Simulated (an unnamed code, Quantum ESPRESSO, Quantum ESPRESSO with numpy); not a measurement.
# Quantum ESPRESSO and the unnamed code on the carriers of BaO2, part 2 of 4

Wanted: the same band-edge quantities of BaO2 from two programs at one cell.

Quantum ESPRESSO 7.5 and the unnamed code; DFT LDA, scalar-relativistic, plane waves, GBRV ultrasoft pseudopotentials (the session's first sound run).

So far. Step 2 (Ground state, Quantum ESPRESSO): At this level the gap is 1.66 eV on the k-mesh of the self-consistent run, which can miss the band edges.

## Step 3: Bands over the whole zone, Quantum ESPRESSO

A mesh of 12×12×12 points at fixed density shows where the extrema lie and feeds the interpolation.

File nscf.in:

```
 &control
  verbosity = 'high'
    calculation='nscf',
    prefix='x',
    outdir='./tmp',
    pseudo_dir='./pseudo',
 /
 &system
  nbnd = 20
    ibrav=0,
    nat=3,
    ntyp=2,
    ecutwfc=45.0,
    ecutrho=270.0,
    occupations='fixed',
 /
 &electrons
  diago_full_acc = .true.
  diago_thr_init = 1.0d-9
    conv_thr=1.0d-12,
    mixing_beta=0.7,
    electron_maxstep=100,
 /
ATOMIC_SPECIES
 Ba    137.3270  Ba.upf
 O      15.9990  O.upf
CELL_PARAMETERS angstrom
     1.954274262   -3.408227219    0.000000000
     1.954274262    3.408227219    0.000000000
     0.000000000    0.000000000    3.460118279
ATOMIC_POSITIONS crystal
 Ba     0.000000000   0.000000000   0.000000000
 O      0.391342786   0.608657214   0.500000000
 O      0.608657214   0.391342786   0.500000000
K_POINTS automatic
 12 12 12 0 0 0
```

Command:

```console
> OMP_NUM_THREADS=1 mpirun -n 4 pw.x -nk 4 -in nscf.in > nscf.out
```

The program printed:

```text
[banner, memory and clock lines left out]
Program PWSCF v.7.5

     Atomic positions and unit cell read from directory:
     ./tmp/x.save/

     Message from routine setup:
     using ibrav=0 with symmetry is DISCOURAGED, use correct ibrav instead

     G-vector sticks info

     bravais-lattice index     =            0
     lattice parameter (alat)  =       7.4243  a.u.
     unit-cell volume          =     311.0510 (a.u.)^3
     number of atoms/cell      =            3
     number of atomic types    =            2
     number of electrons       =        22.00
     number of Kohn-Sham states=           20
     kinetic-energy cutoff     =      45.0000  Ry
     charge density cutoff     =     270.0000  Ry
     Exchange-correlation= SLA  PZ   NOGX NOGC
                           (   1   1   0   0   0   0   0)

     celldm(1)=   7.424291  celldm(2)=   0.000000  celldm(3)=   0.000000
     celldm(4)=   0.000000  celldm(5)=   0.000000  celldm(6)=   0.000000

     crystal axes: (cart. coord. in units of alat)
               a(1) = (   0.497427  -0.867506   0.000000 )
               a(2) = (   0.497427   0.867506   0.000000 )
               a(3) = (   0.000000   0.000000   0.880714 )

     reciprocal axes: (cart. coord. in units 2 pi/alat)
               b(1) = (  1.005173 -0.576365  0.000000 )
               b(2) = (  1.005173  0.576365 -0.000000 )
               b(3) = ( -0.000000  0.000000  1.135443 )

     PseudoPot. # 1 for Ba read from file:
     ./pseudo/Ba.upf
     Pseudo is Ultrasoft + core correction, Zval = 10.0
     Using radial grid of  907 points,  7 beta functions with:
                l(1) =   0
                l(2) =   0
                l(3) =   1
                l(4) =   1
                l(5) =   2
                l(6) =   2
                l(7) =   3
     Q(r) pseudized with  6 coefficients,  rinner =    1.700   1.700   1.700
                                                       1.700   1.700   1.700
                                                       1.700

     PseudoPot. # 2 for O  read from file:
     ./pseudo/O.upf
     Pseudo is Ultrasoft + core correction, Zval =  6.0
     Using radial grid of  737 points,  5 beta functions with:
                l(1) =   0
                l(2) =   0
                l(3) =   1
                l(4) =   1
                l(5) =   2
     Q(r) pseudized with  8 coefficients,  rinner =    0.900   0.900   0.900
                                                       0.900   0.900

     atomic species   valence    mass     pseudopotential
     Ba               10.00   137.32700     Ba( 1.00)
     O                 6.00    15.99900     O ( 1.00)

      8 Sym. Ops., with inversion, found

   Cartesian axes

     site n.     atom                  positions (alat units)
         1        Ba     tau(   1) = (   0.0000000   0.0000000   0.0000000  )
         2        O      tau(   2) = (   0.4974270   0.1885215   0.4403569  )
         3        O      tau(   3) = (   0.4974270  -0.1885215   0.4403569  )

   Crystallographic axes

     site n.     atom                  positions (cryst. coord.)
         1        Ba     tau(   1) = (  0.0000000  0.0000000  0.0000000  )
         2        O      tau(   2) = (  0.3913428  0.6086572  0.5000000  )
         3        O      tau(   3) = (  0.6086572  0.3913428  0.5000000  )

     number of k points=   301
                       cart. coord. in units 2pi/alat
        k(    1) = (   0.0000000   0.0000000   0.0000000), wk =   0.0011574
        k(    2) = (   0.0000000   0.0000000   0.0946202), wk =   0.0023148
        k(    3) = (   0.0000000   0.0000000   0.1892404), wk =   0.0023148
        k(    4) = (   0.0000000   0.0000000   0.2838607), wk =   0.0023148
        k(    5) = (   0.0000000   0.0000000   0.3784809), wk =   0.0023148
        k(    6) = (   0.0000000   0.0000000   0.4731011), wk =   0.0023148
        [...]

                       cryst. coord.
        k(    1) = (   0.0000000   0.0000000   0.0000000), wk =   0.0011574
        k(    2) = (   0.0000000   0.0000000   0.0833333), wk =   0.0023148
        k(    3) = (   0.0000000   0.0000000   0.1666667), wk =   0.0023148
        k(    4) = (   0.0000000   0.0000000   0.2500000), wk =   0.0023148
        k(    5) = (   0.0000000   0.0000000   0.3333333), wk =   0.0023148
        k(    6) = (   0.0000000   0.0000000   0.4166667), wk =   0.0023148
        [...]

     Dense  grid:    23345 G-vectors     FFT dimensions: (  40,  40,  36)

     Smooth grid:    12655 G-vectors     FFT dimensions: (  32,  32,  27)

     Check: negative core charge=   -0.000002

     The potential is recalculated from file :
     ./tmp/x.save/charge-density

     negative rho (up, down):  8.786E-02 0.000E+00
     Starting wfcs are   21 randomized atomic wfcs

     Band Structure Calculation
     Davidson diagonalization with overlap

     Computing kpt #:     1  of    76 on this pool

     Computing kpt #:     2  of    76 on this pool

     Computing kpt #:     3  of    76 on this pool

     Computing kpt #:     4  of    76 on this pool

     Computing kpt #:     5  of    76 on this pool

     Computing kpt #:     6  of    76 on this pool

     Computing kpt #:     7  of    76 on this pool

     Computing kpt #:     8  of    76 on this pool

     Computing kpt #:     9  of    76 on this pool

     Computing kpt #:    10  of    76 on this pool

     Computing kpt #:    11  of    76 on this pool

     Computing kpt #:    12  of    76 on this pool

     Computing kpt #:    13  of    76 on this pool

     Computing kpt #:    14  of    76 on this pool

     Computing kpt #:    15  of    76 on this pool

     Computing kpt #:    16  of    76 on this pool

[...]
Computing kpt #:    69  of    76 on this pool

     Computing kpt #:    70  of    76 on this pool

     Computing kpt #:    71  of    76 on this pool

     Computing kpt #:    72  of    76 on this pool

     Computing kpt #:    73  of    76 on this pool

     Computing kpt #:    74  of    76 on this pool

     Computing kpt #:    75  of    76 on this pool

     Computing kpt #:    76  of    76 on this pool

     ethr =  1.00E-09,  avg # of iterations = 42.9

     End of band structure calculation

          k = 0.0000 0.0000 0.0000 (  1583 PWs)   bands (ev):

   -16.9615 -11.0980  -4.2642  -1.7710  -1.3411  -1.2826   3.0427   6.0030
     6.5068   7.7403   9.5166  11.3466  14.3918  14.5263  15.7522  16.2290
    17.9174  18.0050  18.7079  18.7337

          k = 0.0000 0.0000 0.0946 (  1582 PWs)   bands (ev):

   -16.9354 -11.1298  -4.2538  -1.7352  -1.4159  -1.2747   3.0646   5.8656
     6.3898   7.7713   9.4654  11.5841  14.3139  14.5481  15.9644  16.1024
    18.0174  18.0705  18.1488  18.9330

          k = 0.0000 0.0000 0.1892 (  1588 PWs)   bands (ev):

   -16.8621 -11.2198  -4.2251  -1.6337  -1.6058  -1.2531   3.1250   5.5120
     6.0753   7.8583   9.3314  12.2131  14.0832  14.5659  15.7774  16.6258
    17.6304  18.2516  18.2786  18.9042

          k = 0.0000 0.0000 0.2839 (  1580 PWs)   bands (ev):

   -16.7572 -11.3503  -4.1853  -1.8350  -1.4858  -1.2236   3.2114   5.0667
     5.6541   7.9839   9.1609  12.9453  13.7371  14.7060  15.3661  17.2606
    17.6081  18.4866  18.6101  18.8716

     [... levels at further points cut ...]
          k =-1.0052 0.0000-0.5677 (  1588 PWs)   bands (ev):

   -16.3920 -11.3528  -5.0836  -2.3377  -2.2704  -1.3935   4.0344   4.3850
     4.8968   8.8800   9.6911  12.1590  16.1136  16.2162  18.3734  18.4883
    18.5875  18.6059  19.2201  19.2495

     highest occupied, lowest unoccupied level (ev):     9.6911   11.3466

     XML data file, pseudopotentials, collected wavefunctions
```

Hardware: 4 MPI ranks of Arm Neoverse V1, shared host.

This step gave:

* gap on the band mesh: 1.656 eV

## Step 4: Effective masses, Quantum ESPRESSO

Central differences along 13 directions give the curvature at each extremum. Two step lengths are used, which the caption names.

bands.in, as its differences from nscf.in of step 3:

```diff
@@ -2,3 +2,3 @@
   verbosity = 'high'
-    calculation='nscf',
+    calculation='bands',
     prefix='x',
@@ -34,3 +34,12 @@
  O      0.608657214   0.391342786   0.500000000
-K_POINTS automatic
- 12 12 12 0 0 0
+K_POINTS crystal
+ 265
+   0.000000000  0.000000000  0.000000000 1
+   0.002488259  0.002488259  0.000000000 1
+  -0.004339490  0.004339490  0.000000000 1
+   0.000000000  0.000000000  0.004405559 1
+  -0.001309018  0.004827948  0.000000000 1
+   0.004827948 -0.001309018  0.000000000 1
+   0.001759465  0.001759465  0.003115201 1
+   0.001759465  0.001759465 -0.003115201 1
+      [... 257 more points cut here ...]
```

Command:

```console
> OMP_NUM_THREADS=1 mpirun -n 4 pw.x -nk 4 -in bands.in > bands.out
```

The program printed:

```text
[banner, memory and clock lines left out]
Program PWSCF v.7.5

     Atomic positions and unit cell read from directory:
     ./tmp/x.save/

     Message from routine setup:
     using ibrav=0 with symmetry is DISCOURAGED, use correct ibrav instead

     G-vector sticks info

     bravais-lattice index     =            0
     lattice parameter (alat)  =       7.4243  a.u.
     unit-cell volume          =     311.0510 (a.u.)^3
     number of atoms/cell      =            3
     number of atomic types    =            2
     number of electrons       =        22.00
     number of Kohn-Sham states=           20
     kinetic-energy cutoff     =      45.0000  Ry
     charge density cutoff     =     270.0000  Ry
     Exchange-correlation= SLA  PZ   NOGX NOGC
                           (   1   1   0   0   0   0   0)

     celldm(1)=   7.424291  celldm(2)=   0.000000  celldm(3)=   0.000000
     celldm(4)=   0.000000  celldm(5)=   0.000000  celldm(6)=   0.000000

     crystal axes: (cart. coord. in units of alat)
               a(1) = (   0.497427  -0.867506   0.000000 )
               a(2) = (   0.497427   0.867506   0.000000 )
               a(3) = (   0.000000   0.000000   0.880714 )

     reciprocal axes: (cart. coord. in units 2 pi/alat)
               b(1) = (  1.005173 -0.576365  0.000000 )
               b(2) = (  1.005173  0.576365 -0.000000 )
               b(3) = ( -0.000000  0.000000  1.135443 )

     PseudoPot. # 1 for Ba read from file:
     ./pseudo/Ba.upf
     Pseudo is Ultrasoft + core correction, Zval = 10.0
     Using radial grid of  907 points,  7 beta functions with:
                l(1) =   0
                l(2) =   0
                l(3) =   1
                l(4) =   1
                l(5) =   2
                l(6) =   2
                l(7) =   3
     Q(r) pseudized with  6 coefficients,  rinner =    1.700   1.700   1.700
                                                       1.700   1.700   1.700
                                                       1.700

     PseudoPot. # 2 for O  read from file:
     ./pseudo/O.upf
     Pseudo is Ultrasoft + core correction, Zval =  6.0
     Using radial grid of  737 points,  5 beta functions with:
                l(1) =   0
                l(2) =   0
                l(3) =   1
                l(4) =   1
                l(5) =   2
     Q(r) pseudized with  8 coefficients,  rinner =    0.900   0.900   0.900
                                                       0.900   0.900

     atomic species   valence    mass     pseudopotential
     Ba               10.00   137.32700     Ba( 1.00)
     O                 6.00    15.99900     O ( 1.00)

      8 Sym. Ops., with inversion, found

   Cartesian axes

     site n.     atom                  positions (alat units)
         1        Ba     tau(   1) = (   0.0000000   0.0000000   0.0000000  )
         2        O      tau(   2) = (   0.4974270   0.1885215   0.4403569  )
         3        O      tau(   3) = (   0.4974270  -0.1885215   0.4403569  )

   Crystallographic axes

     site n.     atom                  positions (cryst. coord.)
         1        Ba     tau(   1) = (  0.0000000  0.0000000  0.0000000  )
         2        O      tau(   2) = (  0.3913428  0.6086572  0.5000000  )
         3        O      tau(   3) = (  0.6086572  0.3913428  0.5000000  )

     number of k points=   265
                       cart. coord. in units 2pi/alat
        k(    1) = (   0.0000000   0.0000000   0.0000000), wk =   0.0075472
        k(    2) = (   0.0050023  -0.0000000   0.0000000), wk =   0.0075472
        k(    3) = (   0.0000000   0.0050023   0.0000000), wk =   0.0075472
        k(    4) = (   0.0000000   0.0000000   0.0050023), wk =   0.0075472
        k(    5) = (   0.0035371   0.0035371   0.0000000), wk =   0.0075472
        k(    6) = (   0.0035371  -0.0035371   0.0000000), wk =   0.0075472
        [...]

                       cryst. coord.
        k(    1) = (   0.0000000   0.0000000   0.0000000), wk =   0.0075472
        k(    2) = (   0.0024883   0.0024883   0.0000000), wk =   0.0075472
        k(    3) = (  -0.0043395   0.0043395   0.0000000), wk =   0.0075472
        k(    4) = (   0.0000000   0.0000000   0.0044056), wk =   0.0075472
        k(    5) = (  -0.0013090   0.0048279   0.0000000), wk =   0.0075472
        k(    6) = (   0.0048279  -0.0013090   0.0000000), wk =   0.0075472
        [...]

     Dense  grid:    23345 G-vectors     FFT dimensions: (  40,  40,  36)

     Smooth grid:    12655 G-vectors     FFT dimensions: (  32,  32,  27)

     Check: negative core charge=   -0.000002

     The potential is recalculated from file :
     ./tmp/x.save/charge-density

     negative rho (up, down):  8.786E-02 0.000E+00
     Starting wfcs are   21 randomized atomic wfcs

     Band Structure Calculation
     Davidson diagonalization with overlap

     Computing kpt #:     1  of    67 on this pool

     Computing kpt #:     2  of    67 on this pool

     Computing kpt #:     3  of    67 on this pool

     Computing kpt #:     4  of    67 on this pool

     Computing kpt #:     5  of    67 on this pool

     Computing kpt #:     6  of    67 on this pool

     Computing kpt #:     7  of    67 on this pool

     Computing kpt #:     8  of    67 on this pool

     Computing kpt #:     9  of    67 on this pool

     Computing kpt #:    10  of    67 on this pool

     Computing kpt #:    11  of    67 on this pool

     Computing kpt #:    12  of    67 on this pool

     Computing kpt #:    13  of    67 on this pool

     Computing kpt #:    14  of    67 on this pool

     Computing kpt #:    15  of    67 on this pool

     Computing kpt #:    16  of    67 on this pool

[...]
Computing kpt #:    60  of    67 on this pool

     Computing kpt #:    61  of    67 on this pool

     Computing kpt #:    62  of    67 on this pool

     Computing kpt #:    63  of    67 on this pool

     Computing kpt #:    64  of    67 on this pool

     Computing kpt #:    65  of    67 on this pool

     Computing kpt #:    66  of    67 on this pool

     Computing kpt #:    67  of    67 on this pool

     ethr =  1.00E-09,  avg # of iterations = 34.0

     End of band structure calculation

          k = 0.0000 0.0000 0.0000 (  1583 PWs)   bands (ev):

   -16.9615 -11.0980  -4.2642  -1.7710  -1.3411  -1.2826   3.0427   6.0030
     6.5068   7.7403   9.5166  11.3466  14.3918  14.5263  15.7522  16.2290
    17.9174  18.0050  18.7079  18.7337

          k = 0.0050-0.0000 0.0000 (  1579 PWs)   bands (ev):

   -16.9615 -11.0981  -4.2642  -1.7709  -1.3410  -1.2828   3.0428   6.0027
     6.5065   7.7406   9.5166  11.3471  14.3918  14.5265  15.7529  16.2281
    17.9178  18.0058  18.7081  18.7328

          k = 0.0000 0.0050 0.0000 (  1579 PWs)   bands (ev):

   -16.9615 -11.0980  -4.2644  -1.7711  -1.3410  -1.2828   3.0432   6.0029
     6.5066   7.7408   9.5165  11.3469  14.3771  14.5412  15.7518  16.2292
    17.9172  18.0055  18.7077  18.7319

          k = 0.0000 0.0000 0.0050 (  1583 PWs)   bands (ev):

   -16.9614 -11.0981  -4.2641  -1.7709  -1.3413  -1.2826   3.0428   6.0026
     6.5065   7.7404   9.5165  11.3473  14.3916  14.5264  15.7527  16.2286
    17.9177  18.0052  18.6885  18.7529

     [... levels at further points cut ...]
          k = 0.0108-0.0108-0.0108 (  1582 PWs)   bands (ev):

   -16.9607 -11.0989  -4.2654  -1.7704  -1.3415  -1.2840   3.0457   5.9998
     6.5024   7.7439   9.5150  11.3529  14.3371  14.5821  15.7565  16.2242
    17.9198  18.0110  18.6510  18.7773

     XML data file, pseudopotentials, collected wavefunctions
```

Numbers from this step:

| Property | Result |
| --- | --- |
| gap | 1.656 eV |
| least direct gap at the extrema | 1.83 eV |

Principal masses from central differences at 0.008 and 0.03 1/Å; none where several bands meet, where no mass tensor could be fitted or where the gap at the point is too small for a parabola; 0.04 and 0.08 1/Å away from Γ, extrapolated to zero step, since the plane-wave count jumps with k. Band extrema:

```csv
band,point,k1,k2,k3,valleys in the zone,degeneracy,E - E_VBM (eV),direct gap there (eV),m1 (m_e),m2 (m_e),m3 (m_e),DOS mass of one valley (m_e),conductivity mass (m_e),non-parabolicity (1/eV)
conduction,Γ,0,0,0,1,1,1.656,1.83,0.357,0.583,1.02,0.596,0.545,-
conduction,T,-0.5,0.5,-0.5,1,1,2.468,2.468,0.325,0.46,0.828,0.498,0.464,-
conduction,S,0,-0.5,0,2,1,2.632,3.026,0.32,0.542,0.829,0.524,0.486,-
valence,T,-0.5,0.5,-0.5,1,1,0,2.468,0.462,1,6.39,1.44,0.904,-
valence,Γ,0,0,0,1,1,-0.1745,1.83,1.6,1.65,7.39,2.69,2.2,-
```

Cartesian directions of the cell. Directional masses, by row:

```csv
band,point,branch from the edge,offset from the edge (eV),m along 100 (m_e),m along 010 (m_e),m along 001 (m_e),m along 110 (m_e),m along 101 (m_e),m along 011 (m_e),m along 111 (m_e)
conduction,Γ,1,0,0.583,1.02,0.357,0.744,0.443,0.527,0.545
conduction,T,1,0,0.46,0.325,0.828,0.381,0.591,0.467,0.465
conduction,S,1,0,0.825,0.321,0.542,0.44,0.654,0.403,0.469
valence,T,1,0,0.462,1,6.36,0.633,0.862,1.74,0.904
valence,Γ,1,0,7.41,1.6,1.66,2.63,2.7,1.63,2.2
```

The refined gap is 1.656 eV, within a few meV of the value on the ground-state mesh. Spin–orbit coupling is left out, and with these heavy atoms it can move the edges and change the masses.

## Step 5: Transport from the interpolated bands, Quantum ESPRESSO

The bands are interpolated by star functions and summed on a fine mesh. With rigid bands and one relaxation time τ, the Seebeck coefficient is free of τ and the conductivities scale with it.

This step: DFT LDA, scalar-relativistic, plane waves, GBRV ultrasoft pseudopotentials (Quantum ESPRESSO with numpy post-processing).

Numbers from this step:

| Property | Result |
| --- | --- |
| hole density-of-states mass at 300 K | 1.68 m_e, all valleys |
| electron density-of-states mass at 300 K | 0.607 m_e, all valleys; rough where light |
| gap used | 1.656 eV |

Mean of the diagonal. Seebeck coefficient against n-type doping:

```csv
n-type doping (cm^-3),300 K (μV/K),600 K (μV/K),900 K (μV/K)
1.0e17,-626,-721,-784
1.0e18,-428,-523,-589
3.0e18,-335,-429,-495
1.0e19,-236,-327,-392
3.0e19,-152,-238,-301
1.0e20,-80.2,-152,-209
3.0e20,-50.2,-98.8,-140
1.0e21,-30.9,-58.3,-82.8
```

Mean of the diagonal. Table of Seebeck coefficient by p-type doping:

```csv
p-type doping (cm^-3),300 K (μV/K),600 K (μV/K),900 K (μV/K)
1.0e17,770,930,982
1.0e18,572,732,816
3.0e18,478,637,722
1.0e19,376,534,619
3.0e19,286,441,524
1.0e20,198,343,422
3.0e20,139,262,332
1.0e21,104,187,241
```

Settings: bands on 12×12×12 points, 1820 star functions (5 a point), sums on 70×70×70; no shift of the gap.

[end of part 2 of 4]

[Launcher and loader lines and one remark on files are left out of these logs.]

[Logs are printed without paths, hosts, clocks, repeated set-up lines and the standing remarks that a program may print on its own settings, such as how far it seeks lower states.]

[Hosts, paths, dates, database ids (printed as entryN), source tags and the programs' standing remarks are cut or masked in the printed files.]
